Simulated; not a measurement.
**Where Hf_Ga puts its levels in the gap of Ga2O3 (C2/m)**

Charge states of Hf_Ga in Ga2O3 (C2/m), set against the band edges. Model: a cell of 120 host atoms with 1 Ga taken out and 1 Hf put in.

Program: an electronic-structure code. Level of theory: place-levels on r2SCAN runs: charge-transition levels and formation energies with image-charge correction and potential alignment at the atomic sites; PAW set soft_1. Results are calculated unless marked as measured.

Experimental background.

For Ga2O3, monoclinic beta (nominally undoped (010) EFG wafer, 0.65 mm thick, 300 K), “Theoretical and experimental investigation of optical absorption anisotropy in beta-Ga2O3” (2015, arxiv:1511.02601) gives, by polarised optical absorption, Tauc extrapolation: band gap (optical absorption edge, E quasi-parallel to a (orthogonal to bc …) 4.57 eV [Absorption onset of a 0.65 mm thick n-type wafer; polarization is actually 13 degrees …].

## (1) The structure

The cell holds 120 atoms: 47 Ga, 72 O and 1 Hf. Its edges and angles: a = 12.253 Å, b = 9.117 Å, c = 11.616 Å, α = 90.0°, β = 103.8°, γ = 90.0°. It derives from Ga2O3 (space group C2/m). Nearest the centre at fractional (0.591, 0.500, 0.397): Hf48 at 0.00 Å, O78 at 1.83 Å, O90 at 1.84 Å, O50 at 1.84 Å, O56 at 1.87 Å, Ga88 at 3.04 Å, Ga8 at 3.04 Å, Ga42 at 3.28 Å.

Known beforehand: the electronic dielectric constant, (4.07, 4.18, 4.18), and the static one, principal values (10.78, 10.83, 13.86), computed on the host (DFPT, PBEsol, on the r2SCAN cell), and a cell off the functional's own equilibrium shifts the ionic part.

The cell's shortest repeat is 9.1 Å.

## (2) The runs of each charge state

Levels follow from differences of total energies between charge states, each relaxed by itself.

Each atom starts 0.05 Å or so off its site in a random direction: a symmetric start keeps its symmetry, and would miss off-centre moves and Jahn–Teller distortions. Forces are taken at one point at (¼, ¼, ¼). The cell holds 1 electron more than the neutral one, with a uniform background that keeps it neutral on the whole.

The sampling was tested on the host first: at the k-points planned (1x1x1 shifted 0.25 0.25 0.25) its energy lies 0.000 eV an atom from the dense-mesh value, under the bound of 0.02 eV set for this test; that bounds the host's error, not the defect's.

One state's input; the others differ in charge, spin, start and seed, and in occupations where the table says so.

File qm1.relax/input.yaml:

```yaml
crystal:
  lattice:
    - [12.25319083, 0.0, -0.00523009]
    - [0.0, 3.03896096, 0.0]
    - [-1.38346229, 0.0, 5.64095242]
  atoms:
    - { symbol: Ga, position: [0.34129147, 0.0, 0.68554557] }
    - { symbol: Ga, position: [0.84129147, 0.5, 0.68554557] }
    - { symbol: Ga, position: [0.15870853, 0.5, 0.31445443] }
    - { symbol: Ga, position: [0.65870853, 0.0, 0.31445443] }
    - { symbol: Ga, position: [0.4094761, 0.5, 0.2051927] }
    - { symbol: Ga, position: [0.9094761, 0.0, 0.2051927] }
    - { symbol: Ga, position: [0.0905239, 0.0, 0.7948073] }
    - { symbol: Ga, position: [0.5905239, 0.5, 0.7948073] }
    - { symbol: O, position: [0.003746, 0.5, 0.74380369] }
    - { symbol: O, position: [0.503746, 0.0, 0.74380369] }
    - { symbol: O, position: [0.496254, 0.0, 0.25619631] }
    - { symbol: O, position: [0.996254, 0.5, 0.25619631] }
    - { symbol: O, position: [0.32666853, 0.5, 0.43647625] }
    - { symbol: O, position: [0.82666853, 0.0, 0.43647625] }
    - { symbol: O, position: [0.17333147, 0.0, 0.56352375] }
    - { symbol: O, position: [0.67333147, 0.5, 0.56352375] }
    - { symbol: O, position: [0.16419004, 0.0, 0.10911846] }
    - { symbol: O, position: [0.66419004, 0.5, 0.10911846] }
    - { symbol: O, position: [0.33580996, 0.5, 0.89088154] }
    - { symbol: O, position: [0.83580996, 0.0, 0.89088154] }
  supercell: [1, 3, 2]
  defects: [{ substitution: { at: 47, symbol: Hf } }]
total_charge: -1
basis:
  ecutwfc: 500
  xc_grid: 2
hamiltonian:
  xc: r2scan
  pseudopotentials: { kind: paw, paw: { folder: soft_1 } }
kpoints:
  mp_grid: { grid: [1, 1, 1], shift: [0.25, 0.25, 0.25] }
scf:
  occupations: { method: fixed }
  max_iter: 100
output:
  forces: true
  charged_corrections:
    epsilon: [4.07, 4.18, 4.18]
    static_epsilon: [[11.02, 0.0, -0.83], [0.0, 10.83, 0.0], [-0.83, 0.0, 13.62]]
relax:
  f_tol: 0.02
  max_steps: 80
  random_displacement: { amplitude: 0.05, seed: 1084 }
checkpoint:
  write: "../qm1.relax.run"
  compress: false
  write_wavefunctions: true
  write_every: 100000
```

Command:

```bash
$ dft run input.yaml --threads 32 --pin off --max-ram 56524MiB --backend cuda --events-out ev --progress --plain --runs-dir out --max-vram 78GiB
```

The relaxed structure is kept and the sampling changed to a 2×2×2 shifted mesh.

The run of this state that the levels use, under r2SCAN:

File qm1.point/input.yaml:

```yaml
crystal:
  checkpoint: "../qm1.relax.run"
  host: checkpoint
total_charge: -1
basis:
  ecutwfc: 500
  xc_grid: 2
hamiltonian:
  xc: r2scan
  pseudopotentials: { kind: paw, paw: { folder: soft_1 } }
kpoints:
  mp_grid: { grid: [2, 2, 2], shift: [0.5, 0.5, 0.5] }
scf:
  occupations: { method: fermi_dirac, width: 0.01 }
  max_iter: 100
output:
  forces: true
  eigenvalues: true
  charged_corrections:
    epsilon: [4.07, 4.18, 4.18]
    static_epsilon: [[11.02, 0.0, -0.83], [0.0, 10.83, 0.0], [-0.83, 0.0, 13.62]]
    defect_position: [0.590524, 0.5, 0.397404]
  eigenstates: { localisation: true }
  populations: true
  band_densities: [{ bands: [v1, v1] }, { bands: [c1, c1] }]
  write_density: true
  write_potential: true
  volumetric_format: npy
checkpoint:
  read: "../qm1.relax.run"
  write: "../qm1.point.run"
  compress: false
  write_wavefunctions: false
  write_every: 100000
```

Relaxations under r2SCAN at one point at (¼, ¼, ¼); times on 1 × NVIDIA GB200 with 32 threads of Arm Neoverse V2, shared host:

| charge | moment (μB) | occupations | outcome | steps | largest displacement against the far atoms (Å) | time |
| --- | --- | --- | --- | --- | --- | --- |
| −1 | 0 | fixed | converged | 9 | 0.12 | 14 s |
| 0 | 1 | fixed | converged | 7 | 0.12 | 21 s |
| +1 | 0 | fixed | converged | 6 | 0.12 | 13 s |
| −1 | 2 | fixed | converged | 8 | 0.12 | 20 s |

Single points under r2SCAN at a 2×2×2 shifted mesh; times on 1 × NVIDIA GB200 with 32 threads of Arm Neoverse V2, shared host:

| charge | moment (μB) | occupations | outcome | time |
| --- | --- | --- | --- | --- |
| −1 | 0 | fermi-dirac | converged | 7.6 s |
| 0 | 1 | fermi-dirac | converged | 17 s |
| +1 | 0 | fermi-dirac | converged | 6.7 s |
| −1 | 2 | fermi-dirac | converged | 17 s |

Distances (Å) from Hf48 to the nearest atoms after relaxation with r2SCAN:

| charge | moment (μB) | 1. | 2. | 3. | 4. | 5. | 6. |
| --- | --- | --- | --- | --- | --- | --- | --- |
| −1 | 0 | O 1.93 | O 1.93 | O 1.93 | O 1.96 | Ga 3.10 | Ga 3.11 |
| −1 | 2 | O 1.93 | O 1.93 | O 1.93 | O 1.96 | Ga 3.10 | Ga 3.11 |
| 0 | 1 | O 1.93 | O 1.93 | O 1.93 | O 1.96 | Ga 3.10 | Ga 3.10 |
| +1 | 0 | O 1.93 | O 1.93 | O 1.93 | O 1.97 | Ga 3.10 | Ga 3.10 |

## (3) Placing the levels, r2SCAN

A charged cell interacts with its images and the background, and its potential has another zero than the host's. place-levels removes the first by a point-charge model, screened by the static dielectric constant since the ions have relaxed around the charge, and the second by comparing potentials at atoms far from the defect.

The host is a run of the defect-free crystal in the same cutoffs, grids and k-points, so that basis and sampling errors cancel in part in the differences. Its band edges come from a run of the primitive cell that searches the zone for them. The host is run in a cell of 20 atoms on a matching mesh. Chemical potentials are energies per atom of Ga (alpha-Ga (Cmce)) and Hf (hcp), run with the same functional and cutoff.

File levels.point.yaml:

```yaml
host:
  run: host.point.run
  levels_from: { run: edges.point.run }
states: [qm1.point.run, q0_M1.point.run, qp1.point.run, qm1_M2.point.run]
geometry_from:
  qm1.point.run: qm1.relax.run
  q0_M1.point.run: q0_M1.relax.run
  qp1.point.run: qp1.relax.run
  qm1_M2.point.run: qm1_M2.relax.run
  host.point.run: host.relax.run
chemical_potentials:
  Ga:
    energy: -3790.270342
    dataset: <sha256 of the dataset>
  Hf:
    energy: -15733.791958
    dataset: "<sha256 of the dataset>"
epsilon: [4.07, 4.18, 4.18]
static_epsilon:
  - [11.02, 0.0, -0.83]
  - [0.0, 10.83, 0.0]
  - [-0.83, 0.0, 13.62]
vertical:
  - { from: qm1.point.run, to: qm1.point_neutral.run }
  - { from: qp1.point.run, to: qp1.point_neutral.run }
  - { from: qm1_M2.point.run, to: qm1_M2.point_neutral.run }
```

Command:

```bash
$ dft place-levels levels.point.yaml -- --threads 32 --pin off --max-ram 56524MiB --backend cuda --max-vram 78GiB
```

Numbers of over 12 decimals in the logs are rounded to 6 here.

Log:

```text
[... repeated set-up lines and file paths are left out, and long positions are rounded to six places ...]
(+1/0) 3.050 eV above the valence edge (+3.694 eV without the band-filling correction), in the conduction band; not on the lower envelope
(0/-1) 3.045 eV above the valence edge (+3.904 eV without the band-filling correction), in the conduction band; not on the lower envelope
(+1/-1) 3.047 eV above the valence edge (+3.799 eV without the band-filling correction), in the conduction band: charges between them are lowest nowhere
formation energy of charge +1: -5.346 eV with the Fermi level at the valence edge
formation energy of charge 0: -2.296 eV with the Fermi level at the valence edge
formation energy of charge -1: +0.749 eV with the Fermi level at the valence edge
vertical -1 to 0: no energy, since no alignment is typed
  the change from vertical[0].from (qm1.point.run) to vertical[0].to (qm1.point_neutral.run): by its potential at epsilon [4.07, 4.18, 4.18] it stands at 0.474 0.004 0.431, with an rms radius of about 8.4 Å (5.6 4.0 4.8 Å across the planes of the cell's [...]
vertical +1 to 0: no energy, since no alignment is typed
  the change from vertical[1].from (qp1.point.run) to vertical[1].to (qp1.point_neutral.run): by its potential at epsilon [4.07, 4.18, 4.18] it stands at 0.487 1.000 0.426, with an rms radius of about 8.4 Å (5.6 4.0 4.9 Å across the planes of the cell's [...]
vertical -1 to 0: no energy, since no alignment is typed
  the change from vertical[2].from (qm1_M2.point.run) to vertical[2].to (qm1_M2.point_neutral.run): by its potential at epsilon [4.07, 4.18, 4.18] it stands at 0.595 0.993 0.437, with an rms radius of about 8.1 Å (5.2 3.9 4.9 Å across the planes of the cell's [...]
  edges by r2scan of host.levels_from (edges.point.run), its mesh sampled to repeats of 27.35 Å (the valence edge +0.028 eV and the conduction edge -0.706 eV from those of the host's own run), gap 3.035 eV; the host is sampled to repeats of 29.47 Å
  the defect's cells are sampled to repeats of 29.47 Å, like sampling
  charge +1: -234890.9908 eV with its correction of +0.344 eV, at epsilon [[11.02, 0, -0.83], [0, 10.83, 0], [-0.83, 0, 13.62]], aligned at sites: +0.1854 eV, mean over 80 atomic sites at or beyond 4.56 Å from the defect at [0.5905, 0.5000, 0.3974], with [...]
  charge 0: +0.000 eV for its dipole among its images, +0.000 omitted
  charge -1: -234868.0693 eV with its correction of -0.140 eV, at epsilon [[11.02, 0, -0.83], [0, 10.83, 0], [-0.83, 0, 13.62]], aligned at sites: +0.2978 eV, mean over 80 atomic sites at or beyond 4.56 Å from the defect at [0.5905, 0.5000, 0.3974], with [...]
  charge -1: states[3] (qm1_M2.point.run) stands 0.929 eV higher, with a moment of 2.00 μB against 0.00
  of states[2] (qp1.point.run): it parts from the run at its places by a charge that spreads by about 5.6 Å along one vector (2.1 Å or more is wide), by its potential at epsilon [4.07, 4.18, 4.18], taken for that of held ions (one typed too small widens it), [...]
  of states[1] (q0_M1.point.run): a band-filling correction moves a carrier to the host's band edge, which changes its energy by -0.644 eV; [...]
  of states[0] (qm1.point.run): it parts from the run at its places by a charge that spreads by about 5.6 Å along one vector (2.1 Å or more is wide), by its potential at epsilon [4.07, 4.18, 4.18], taken for that of held ions (one typed too small widens it), [...]
```

Run time: 0.53 s. Hardware: 32 threads of Arm Neoverse V2, shared host.

Levels between the charges placed, in eV above the valence top:

|  | gap (eV) | (+1/0) | (0/−1) |
| --- | --- | --- | --- |
| r2SCAN | 3.04 | 3.05 | 3.04 |

Corrections by state:

| charge | moment (μB) | image terms and alignment (eV) | band filling (eV) | ε used | over the lowest of its charge, as the program ranks them, band filling apart (eV) |
| --- | --- | --- | --- | --- | --- |
| +1 | 0.0 | 0.344 | - | principal values (10.78, 10.83, 13.86) | 0.000 |
| 0 | 1.0 | 0.000 | -0.644 | - | 0.000 |
| −1 | 0.0 | -0.140 | -1.502 | principal values (10.78, 10.83, 13.86) | 0.000 |
| −1 | 2.0 | -0.143 | - | principal values (10.78, 10.83, 13.86) | 0.929 |

The charged structures listed were also run neutral, and place-levels reads from each pair, by the potential or the spins, how wide the charge is by which they differ; that can be the carrier of either run.

| charge | rms radius (Å) | spread where it is widest against the cell (Å) | wide from (Å) | reading |
| --- | --- | --- | --- | --- |
| +1 | 8.4 | 5.56 | 2.06 | wide |
| −1 | 8.4 | 5.62 | 2.06 | wide |

The neutral runs of these pairs need not share the spin of the lowest neutral state, and very wide values only mean spread over the cell.

From the program's caveats on the states, each cut to its opening words:

- charge +1, −1: it parts from the run at its places by a charge that spreads by about 5.6 Å along one vector (2.1 Å or more is wide), by its potential at epsilon [4.07, 4.18, [...]
- charge 0 (1 μB): a band-filling correction moves a carrier to the host's band edge, which changes its energy by -0.644 eV
- charge 0 (1 μB): its moments are held at its close (magnetization.spin_locking), by a field of 0.065 eV a Bohr magneton, and its energy and levels are of the state that this [...]
- charge 0 (1 μB), −1 (2 μB): flagged: stability check not made
- charge −1: a band-filling correction moves a carrier to the host's band edge, which changes its energy by -1.502 eV
- charge −1: its alignment with the host at atomic sites is doubtful: the mean over the far sites moves by -0.0727 eV from their farther parts to their nearer, more than [...]
- charge −1 (2 μB): it parts from the run at its places by a charge that spreads by about 5.2 Å along one vector (2.1 Å or more is wide), by its potential at epsilon [4.07, 4.18, [...]
- charge −1 (2 μB): its alignment with the host at atomic sites is doubtful: the mean over the far sites moves by -0.0724 eV from their farther parts to their nearer, more than [...]
- charge −1 (2 μB): its moments are held at its close (magnetization.spin_locking), by a field of 0.531 eV a Bohr magneton, and its energy and levels are of the state that this [...]

Formation energies (eV), elemental references (Δμ(Ga) = 0.00 eV, Δμ(Hf) = 0.00 eV):

| charge | Fermi level at the valence top | at the conduction bottom |
| --- | --- | --- |
| +1 | -5.35 | -2.31 |
| 0 | -2.30 | -2.30 |
| −1 | 0.75 | -2.29 |

## (4) The same at the relaxations' own k-points

The relaxations' own energies give the levels at their sampling, for comparison.

File levels.relax_mesh.yaml:

```yaml
host:
  run: host.relax.run
  levels_from: { run: edges.relax.run }
states: [qm1.relax.run, q0_M1.relax.run, qp1.relax.run, qm1_M2.relax.run]
chemical_potentials:
  Ga:
    energy: -3790.270342
    dataset: <sha256 of the dataset>
  Hf:
    energy: -15733.791958
    dataset: "<sha256 of the dataset>"
```

Command:

```bash
$ dft place-levels levels.relax_mesh.yaml -- --threads 32 --pin off --max-ram 56524MiB --backend cuda --max-vram 78GiB
```

Log:

```text
[...]
formation energy of charge +1: -5.345 eV with the Fermi level at the valence edge
formation energy of charge 0: -2.295 eV with the Fermi level at the valence edge
formation energy of charge -1: +0.749 eV with the Fermi level at the valence edge
  edges by r2scan of host.levels_from (edges.relax.run), its mesh sampled to repeats of 27.35 Å (the valence edge +0.047 eV and the conduction edge -0.872 eV from those of the host's own run), gap 3.035 eV; the host is sampled to repeats of 14.77 Å
[... the lines on each state left out ...]
```

Wall time 0.17 s (32 threads).

Levels between neighbouring charges, in eV above the valence top:

|  | gap (eV) | (+1/0) | (0/−1) |
| --- | --- | --- | --- |
| one point at (¼, ¼, ¼) | 3.04 | 3.05 | 3.04 |
| a 2×2×2 shifted mesh | 3.04 | 3.05 | 3.04 |

Going from one point at (¼, ¼, ¼) to a 2×2×2 shifted mesh moves formation energies against the elements by up to 0.00 eV; band-filling terms, which differ between samplings, are in these energies.

## (5) Summary of results

```json
{"gap of the host": "3.04 eV (r2SCAN)", "level (plus 1/0)": "3.05 eV above the valence top, past the conduction bottom, not a change between lowest states (3.69 eV above the valence top without the band-filling term)", "level (0/minus 1)": "3.04 eV above the valence top, past the conduction bottom, not a change between lowest states (3.90 eV above the valence top without the band-filling term)", "lowest of the charges placed, just above the valence top (0.02 eV)": "+1", "lowest of the charges placed, just below the conduction bottom (0.02 eV)": "+1", "lowest formation energy at mid-gap of the charges run, elemental references": "-3.83 eV"}
```

In words: Of the charges placed (−1, 0 and +1), +1 is the lowest from 0.02 eV above the valence top to 0.02 eV below the conduction bottom, a gap of 3.04 eV. Charges above +1 were not placed, so these runs say nothing of levels that involve them. States placed: +1 at 0 μB; 0 at 1 μB; −1 at 0 μB and 2 μB. Other spin states or structures, where not listed, weren't placed. The program finds carriers beyond a band edge of the host and adds a band-filling term at charge −1 (-1.50 eV) and 0 (-0.64 eV); steps to such a charge show no bound level, and a defect level inside a band would be read the same way. Hf is taken at its element; compounds, which aren't counted here, bound the chemical potentials and would shift these formation energies. The lowest formation energy (elemental references) is negative across the gap, so the defect would form by itself: these chemical potentials lie beyond what competing compounds allow, or the host is unstable against it. Going from one point at (¼, ¼, ¼) to a 2×2×2 shifted mesh moves formation energies against the elements by up to 0.00 eV; band-filling terms, which differ between samplings, are in these energies. The program doubts the alignment of potentials for at least one state, a sign that the cell is small. Keep in mind: r2SCAN makes the gap too small and tends to spread out bound carriers; where a gas molecule sets a chemical potential or the host's formation energy, its binding is uncorrected; spin–orbit coupling, which can matter with heavy atoms, is left out.

Comparison with the measured values:

| quantity | measured | r2SCAN |
| --- | --- | --- |
| band gap (least gap of the host; the measured gap is an optical one, which needn't be the least gap) (eV) | 4.57 | 3.04 (-1.53 eV) |

Measured values from arxiv:1511.02601 (2015).

How well it matches: The band gap is off by -1.53 eV: a clear miss. Local and semilocal functionals usually give gaps below the measured ones. An optical gap can lie under the band gap by the exciton's binding. Zero-point and thermal motion shift the measured gap.

[Logs are printed without paths, hosts, clocks, repeated set-up lines and the standing remarks that a program may print on its own settings, such as how far it seeks lower states.]

[Hosts, paths, dates, database ids (printed as entryN), source tags and the programs' standing remarks are cut or masked in the printed files.]

[Where a table of states has a column of steps, it counts the stored structures, which are thinned; the runs took as many ionic steps or more.]

[A defect's name tells the site on which it was built; relaxed atoms can leave that site.]

[For some hosts the program warned that the k-mesh of the response run may be too coarse for force constants and the static dielectric constant; such warnings are not shown here.]
